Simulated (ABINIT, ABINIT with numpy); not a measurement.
# C (Diamond): electron–phonon self-energy of the band edges in ABINIT, part 2 of 2

Wanted: Fan–Migdal and Debye–Waller terms at the band edges of C (Diamond), and their convergence with the wavevector mesh.

ABINIT 10.8.3; DFT PBEsol, scalar-relativistic, plane waves, PseudoDojo norm-conserving pseudopotentials.

So far. Step 9 (Bands for the sum, k-mesh 16×16×16): Against step 5 (now k-mesh 16×16×16), the gap on the mesh of this run goes from 4.40 eV to 4.06 eV. Step 10 (The electron–phonon self-energy, k-mesh 16×16×16, fine …): On the mass shell the zero-point shift moves by +4 meV from the mesh before. The band edge has moved to another point of the mesh, so part of the change comes from another state. The relaxed cell has a = 3.559 Å (conventional setting).

## (11) Self-energy on 16×16×16, plain treatment of q = Γ, k-mesh 16×16×16, fine mesh 16×16×16

eph_q16-nofrohl.abi

```
# electron-phonon self-energy
optdriver 7
eph_task 4
getddb_filepath "merged_DDB"
getdvdb_filepath "merged_DVDB"
getwfk_filepath "nscf16_14o_WFK"
getpot_filepath "gso_POT"
ddb_ngqpt 4 4 4
eph_ngqpt_fine 16 16 16
eph_stern 1
eph_intmeth 1
zcut 0.01 eV
tmesh 0.0 100.0 9
gw_qprange 0
symsigma 1
eph_frohl_ntheta 0
nfreqsp 201
freqspmin -1.0 eV
freqspmax 1.0 eV
prtphdos 0
mixprec 1
boxcutmin 1.1
tolwfr 1.0d-14

# basis, mesh and filling
ecut 41.0
ngkpt 16 16 16
nshiftk 1
shiftk 0.0 0.0 0.0
istwfk *1
occopt 1
nband 14
nstep 100
diemac 9.0
prtebands 0
prtgsr 0

# cell and atoms
acell 4.755087504 4.755087504 4.755087504
rprim 
    -0.7071067812 0.0 0.7071067812
    0.0 0.7071067812 0.7071067812
    -0.7071067812 0.7071067812 0.0
ntypat 1
znucl 6
natom 2
typat 1 1
xred 
    0.5 0.5 0.5
    0.25 0.25 0.25
pp_dirpath "./pseudo"
pseudos "C.upf"
```

Command:

```console
$ OMP_NUM_THREADS=1 mpirun -n 8 abinit eph_q16-nofrohl.abi > eph_q16-nofrohl.log
```

It took 19 s on 8 MPI ranks of Arm Neoverse N1, shared host; peak memory 0.09 GiB; 2.5 min of CPU time.

This step gave:

```
zero-point shift, linearised       : -290 meV
zero-point shift on the mass shell : -319 meV
valence shift                      : 128 meV, on the mass shell, 0 K
gap shift at 300 K                 : -326 meV
```

Bands 1 to 4 are filled; E_QP and Z are left blank where the level sits near a pole and the linearised equation fails. Self energy, by row:

```csv
T (K),k1,k2,k3,band,E_KS (eV),E_QP (eV),E_QP - E_KS (eV),Re Sigma(E_KS) (eV),Im Sigma(E_KS) (eV),Z,Fan-Migdal (eV),Debye-Waller (eV)
0,0,0,0,2,10.37,10.49,0.117,0.128,-0.001,0.91,-1.599,1.727
0,0,0,0,3,10.37,10.49,0.117,0.128,-0.001,0.91,-1.599,1.727
0,0,0,0,4,10.37,10.49,0.117,0.128,-0.001,0.91,-1.599,1.727
0,0,0,0,5,15.95,-,-,-0.049,-0.238,-,-1.633,1.584
0,0,0,0,6,15.95,-,-,-0.049,-0.238,-,-1.633,1.584
0,0,0,0,7,15.95,-,-,-0.049,-0.238,-,-1.633,1.584
300,0,0,0,2,10.37,10.49,0.118,0.13,-0.001,0.903,-1.796,1.926
300,0,0,0,3,10.37,10.49,0.118,0.13,-0.001,0.903,-1.796,1.926
300,0,0,0,4,10.37,10.49,0.118,0.13,-0.001,0.903,-1.796,1.926
300,0,0,0,5,15.95,-,-,-0.056,-0.244,-,-1.822,1.766
300,0,0,0,6,15.95,-,-,-0.056,-0.244,-,-1.822,1.766
300,0,0,0,7,15.95,-,-,-0.056,-0.244,-,-1.822,1.766
600,0,0,0,2,10.37,10.49,0.122,0.149,-0.003,0.82,-2.431,2.58
600,0,0,0,3,10.37,10.49,0.122,0.149,-0.003,0.82,-2.431,2.58
600,0,0,0,4,10.37,10.49,0.122,0.149,-0.003,0.82,-2.431,2.58
600,0,0,0,5,15.95,-,-,-0.075,-0.284,-,-2.441,2.366
600,0,0,0,6,15.95,-,-,-0.075,-0.284,-,-2.441,2.366
600,0,0,0,7,15.95,-,-,-0.075,-0.284,-,-2.441,2.366
0,0.375,0.375,0,3,4.535,-,-,-0.064,-0.058,-,-1.333,1.269
0,0.375,0.375,0,4,4.535,-,-,-0.064,-0.058,-,-1.333,1.269
0,0.375,0.375,0,5,14.43,14.26,-0.173,-0.191,-0.001,0.909,-0.697,0.506
300,0.375,0.375,0,3,4.535,-,-,-0.062,-0.06,-,-1.476,1.415
300,0.375,0.375,0,4,4.535,-,-,-0.062,-0.06,-,-1.476,1.415
300,0.375,0.375,0,5,14.43,14.26,-0.177,-0.196,-0.001,0.904,-0.761,0.564
600,0.375,0.375,0,3,4.535,-,-,-0.06,-0.074,-,-1.955,1.895
600,0.375,0.375,0,4,4.535,-,-,-0.06,-0.074,-,-1.955,1.895
600,0.375,0.375,0,5,14.43,14.22,-0.208,-0.231,-0.002,0.898,-0.987,0.756
```

Non-adiabatic Allen-Heine-Cardona theory, fixed cell. Shift of the fundamental gap, on the mass shell against temperature:

```csv
temperature (K),"shift of the fundamental gap, on the mass shell (meV)"
0,-319
100,-319
200,-321
300,-326
400,-338
500,-356
600,-380
700,-409
800,-441
```

This run: without the zone-centre correction, so q = Γ counts as a plain point of the mesh.

Side by side:

```csv
quantity,this run,reference run on the same mesh,difference
zero-point shift on the mass shell (meV),-319,-318,-1
"valence shift (meV, on the mass shell, 0 K)",128,127,1
gap shift at 300 K (meV),-326,-325,-1
```

## (12) Convergence with the mesh

This step: DFT PBEsol, scalar-relativistic, plane waves, PseudoDojo norm-conserving pseudopotentials (ABINIT with numpy post-processing).

Hardware: a CPU of Arm Neoverse N1, shared host.

Fundamental gap on each mesh; potentials interpolated from the coarse mesh. Series, by row:

```csv
mesh of the sum,Kohn-Sham gap (eV),"zero-point shift, linearised quasiparticle equation (meV)",zero-point shift on the mass shell (meV),the same without the zone-centre correction (meV),shift at 300 K on the mass shell (meV),CPU time with the phonons (s)
4x4x4,4.396,-240,-478,-578,-483,1834
8x8x8,4.061,-276,-319,-331,-324,1869
12x12x12,4.09,-288,-322,-327,-330,1932
16x16x16,4.061,-288,-318,-319,-325,2045
```

## (13) Self-energy on 4×4×4, broadening 1 meV, zcut 0.001 eV

This step: DFT PBEsol, scalar-relativistic, plane waves, PseudoDojo norm-conserving pseudopotentials (ABINIT 10.8.3).

eph_q4-zcut1.abi, as its differences from eph_q16-nofrohl.abi of step 11:

```diff
@@ -5,9 +5,9 @@
 getdvdb_filepath "merged_DVDB"
-getwfk_filepath "nscf16_14o_WFK"
+getwfk_filepath "nscf4_14o_WFK"
 getpot_filepath "gso_POT"
 ddb_ngqpt 4 4 4
-eph_ngqpt_fine 16 16 16
+eph_ngqpt_fine 4 4 4
 eph_stern 1
 eph_intmeth 1
-zcut 0.01 eV
+zcut 0.001 eV
 tmesh 0.0 100.0 9
@@ -15,3 +15,3 @@
 symsigma 1
-eph_frohl_ntheta 0
+eph_frohl_ntheta 12
 nfreqsp 201
@@ -26,3 +26,3 @@
 ecut 41.0
-ngkpt 16 16 16
+ngkpt 4 4 4
 nshiftk 1
```

Command:

```console
$ OMP_NUM_THREADS=1 mpirun -n 8 abinit eph_q4-zcut1.abi > eph_q4-zcut1.log
```

Elapsed: 2.3 s, on 8 MPI ranks; peak memory 0.07 GiB.

Numbers from this step:

- Kohn–Sham gap: 4.396 eV
- zero-point shift, linearised: -239 meV
- zero-point shift on the mass shell: -478 meV
- CBM k: 0.25, 0.25, 0
- valence shift: 109 meV, on the mass shell, 0 K
- conduction shift: -369 meV, on the mass shell, 0 K
- Z of the valence top: 0.602
- Z of the conduction bottom: 0.47
- gap shift at 300 K: -484 meV

Bands 1 to 4 are filled; E_QP and Z are left blank where the level sits near a pole and the linearised equation fails. Self energy, by row:

```csv
T (K),k1,k2,k3,band,E_KS (eV),E_QP (eV),E_QP - E_KS (eV),Re Sigma(E_KS) (eV),Im Sigma(E_KS) (eV),Z,Fan-Migdal (eV),Debye-Waller (eV)
0,0,0,0,2,10.37,10.44,0.066,0.109,0,0.602,-1.56,1.669
0,0,0,0,3,10.37,10.44,0.066,0.109,0,0.602,-1.56,1.669
0,0,0,0,4,10.37,10.44,0.066,0.109,0,0.602,-1.56,1.669
0,0,0,0,5,15.95,15.81,-0.147,-0.29,0,0.507,-1.82,1.531
0,0,0,0,6,15.95,15.81,-0.147,-0.29,0,0.507,-1.82,1.531
0,0,0,0,7,15.95,15.81,-0.147,-0.29,0,0.507,-1.82,1.531
300,0,0,0,2,10.37,10.44,0.066,0.11,0,0.6,-1.679,1.788
300,0,0,0,3,10.37,10.44,0.066,0.11,0,0.6,-1.679,1.788
300,0,0,0,4,10.37,10.44,0.066,0.11,0,0.6,-1.679,1.788
300,0,0,0,5,15.95,15.81,-0.148,-0.295,-0.001,0.503,-1.935,1.64
300,0,0,0,6,15.95,15.81,-0.148,-0.295,-0.001,0.503,-1.935,1.64
300,0,0,0,7,15.95,15.81,-0.148,-0.295,-0.001,0.503,-1.935,1.64
600,0,0,0,2,10.37,10.44,0.07,0.122,0,0.578,-2.197,2.319
600,0,0,0,3,10.37,10.44,0.07,0.122,0,0.578,-2.197,2.319
600,0,0,0,4,10.37,10.44,0.07,0.122,0,0.578,-2.197,2.319
600,0,0,0,5,15.95,-,-,-0.352,-0.001,-,-2.478,2.126
600,0,0,0,6,15.95,-,-,-0.352,-0.001,-,-2.478,2.126
600,0,0,0,7,15.95,-,-,-0.352,-0.001,-,-2.478,2.126
0,0.25,0.25,0,3,6.176,-,-,0.194,-0.001,-,-1.117,1.311
0,0.25,0.25,0,4,6.176,-,-,0.194,-0.001,-,-1.117,1.311
0,0.25,0.25,0,5,14.77,-,-,-0.369,-0.001,-,-1.203,0.833
300,0.25,0.25,0,3,6.176,-,-,0.198,-0.001,-,-1.207,1.405
300,0.25,0.25,0,4,6.176,-,-,0.198,-0.001,-,-1.207,1.405
300,0.25,0.25,0,5,14.77,-,-,-0.374,-0.001,-,-1.266,0.893
600,0.25,0.25,0,3,6.176,-,-,0.219,-0.001,-,-1.603,1.822
600,0.25,0.25,0,4,6.176,-,-,0.219,-0.001,-,-1.603,1.822
600,0.25,0.25,0,5,14.77,-,-,-0.418,-0.001,-,-1.575,1.158
```

Non-adiabatic Allen-Heine-Cardona theory, fixed cell. Shift of the fundamental gap, on the mass shell against temperature:

```csv
temperature (K),"shift of the fundamental gap, on the mass shell (meV)"
0,-478
100,-478
200,-479
300,-484
400,-495
500,-514
600,-540
700,-570
800,-604
```

This run: changed: zcut 0.001 eV.

Side by side:

```csv
quantity,this run,reference run on the same mesh,difference
gap shift at 300 K (meV),-484,-483,-1
```

## (14) Self-energy on 4×4×4, broadening 100 meV, zcut 0.1 eV

The geometry of step 13 again, with the broadening changed.

eph_q4-zcut100.abi, as its differences from eph_q4-zcut1.abi of step 13:

```diff
@@ -11,3 +11,3 @@
 eph_intmeth 1
-zcut 0.001 eV
+zcut 0.1 eV
 tmesh 0.0 100.0 9
```

Command:

```console
$ OMP_NUM_THREADS=1 mpirun -n 8 abinit eph_q4-zcut100.abi > eph_q4-zcut100.log
```

Run time: 2.3 s. Hardware: 8 MPI ranks; peak memory 0.07 GiB; 17 s of CPU time.

Numbers from this step:

* zero-point shift, linearised: -315 meV
* zero-point shift on the mass shell: -432 meV
* conduction shift: -323 meV, on the mass shell, 0 K
* Z of the valence top: 0.8
* Z of the conduction bottom: 0.706
* gap shift at 300 K: -437 meV

Bands 1 to 4 are filled. Self energy, by row:

```csv
T (K),k1,k2,k3,band,E_KS (eV),E_QP (eV),E_QP - E_KS (eV),Re Sigma(E_KS) (eV),Im Sigma(E_KS) (eV),Z,Fan-Migdal (eV),Debye-Waller (eV)
0,0,0,0,2,10.37,10.46,0.087,0.109,-0.005,0.8,-1.56,1.669
0,0,0,0,3,10.37,10.46,0.087,0.109,-0.005,0.8,-1.56,1.669
0,0,0,0,4,10.37,10.46,0.087,0.109,-0.005,0.8,-1.56,1.669
0,0,0,0,5,15.95,15.78,-0.176,-0.284,-0.048,0.621,-1.815,1.531
0,0,0,0,6,15.95,15.78,-0.176,-0.284,-0.048,0.621,-1.815,1.531
0,0,0,0,7,15.95,15.78,-0.176,-0.284,-0.048,0.621,-1.815,1.531
300,0,0,0,2,10.37,10.46,0.088,0.11,-0.005,0.799,-1.679,1.788
300,0,0,0,3,10.37,10.46,0.088,0.11,-0.005,0.799,-1.679,1.788
300,0,0,0,4,10.37,10.46,0.088,0.11,-0.005,0.799,-1.679,1.788
300,0,0,0,5,15.95,15.78,-0.178,-0.289,-0.049,0.616,-1.929,1.64
300,0,0,0,6,15.95,15.78,-0.178,-0.289,-0.049,0.616,-1.929,1.64
300,0,0,0,7,15.95,15.78,-0.178,-0.289,-0.049,0.616,-1.929,1.64
600,0,0,0,2,10.37,10.47,0.095,0.121,-0.006,0.781,-2.198,2.319
600,0,0,0,3,10.37,10.47,0.095,0.121,-0.006,0.781,-2.198,2.319
600,0,0,0,4,10.37,10.47,0.095,0.121,-0.006,0.781,-2.198,2.319
600,0,0,0,5,15.95,15.76,-0.195,-0.342,-0.063,0.57,-2.469,2.126
600,0,0,0,6,15.95,15.76,-0.195,-0.342,-0.063,0.57,-2.469,2.126
600,0,0,0,7,15.95,15.76,-0.195,-0.342,-0.063,0.57,-2.469,2.126
0,0.25,0.25,0,3,6.176,6.28,0.104,0.149,-0.083,0.702,-1.163,1.311
0,0.25,0.25,0,4,6.176,6.28,0.104,0.149,-0.083,0.702,-1.163,1.311
0,0.25,0.25,0,5,14.77,14.54,-0.228,-0.323,-0.083,0.706,-1.156,0.833
300,0.25,0.25,0,3,6.176,6.282,0.106,0.152,-0.084,0.699,-1.253,1.405
300,0.25,0.25,0,4,6.176,6.282,0.106,0.152,-0.084,0.699,-1.253,1.405
300,0.25,0.25,0,5,14.77,14.54,-0.23,-0.327,-0.084,0.704,-1.22,0.893
600,0.25,0.25,0,3,6.176,6.29,0.114,0.171,-0.097,0.667,-1.65,1.822
600,0.25,0.25,0,4,6.176,6.29,0.114,0.171,-0.097,0.667,-1.65,1.822
600,0.25,0.25,0,5,14.77,14.52,-0.247,-0.367,-0.099,0.674,-1.524,1.158
```

Non-adiabatic Allen-Heine-Cardona theory, fixed cell. Shift of the fundamental gap, on the mass shell against temperature:

```csv
temperature (K),"shift of the fundamental gap, on the mass shell (meV)"
0,-432
100,-432
200,-433
300,-437
400,-447
500,-465
600,-488
700,-516
800,-548
```

This run: changed: zcut 0.1 eV.

The two runs compared:

```csv
quantity,this run,reference run on the same mesh,difference
zero-point shift on the mass shell (meV),-432,-478,46
"conduction shift (meV, on the mass shell, 0 K)",-323,-369,46
gap shift at 300 K (meV),-437,-483,46
```

One result that differs is the conduction shift, -323 meV, on the mass shell, 0 K against -369 meV, on the mass shell, 0 K.

## (15) What came out

```yaml
kohn_sham_gap: 4.06 eV
zero_point_shift_of_the_gap_4x4x4_wavevectors: -478 meV on the mass shell, -240 meV linearised
zero_point_shift_of_the_gap_8x8x8_wavevectors: -319 meV on the mass shell, -276 meV linearised
zero_point_shift_of_the_gap_12x12x12_wavevectors: -322 meV on the mass shell, -288 meV linearised
zero_point_shift_of_the_gap_16x16x16_wavevectors: -318 meV on the mass shell, -288 meV linearised
shift_at_300_k_densest_mesh: -325 meV
```

In words: Zero-point motion shifts the gap of C (Diamond) by -318 meV on the densest mesh, 8 % of the Kohn–Sham gap, and heating to 300 K adds -7 meV. The cell is of space group Fd-3m. On the densest mesh the valence top moves by +127 meV and the conduction bottom by -191 meV at 0 K. The last refinement of the mesh changed the shift by +4 meV, which is small against the shift. On the 4×4×4 and 12×12×12 mesh the band edge falls on another point than on the densest one, so the state is not quite the same. The crystal is not polar, so the switch for the Fröhlich term changes only how the one point q = Γ is weighted, which fades as the mesh grows. Thermal expansion and anharmonic terms are left out, and cutoffs and meshes are modest. On the mass shell means the self-energy taken at the Kohn–Sham level; linearised means that value times the weight Z.

[Launcher and loader lines and one remark on files are left out of these logs.]

[Logs are printed without paths, hosts, clocks, repeated set-up lines and the standing remarks that a program may print on its own settings, such as how far it seeks lower states.]

[Hosts, paths, dates, database ids (printed as entryN), source tags and the programs' standing remarks are cut or masked in the printed files.]
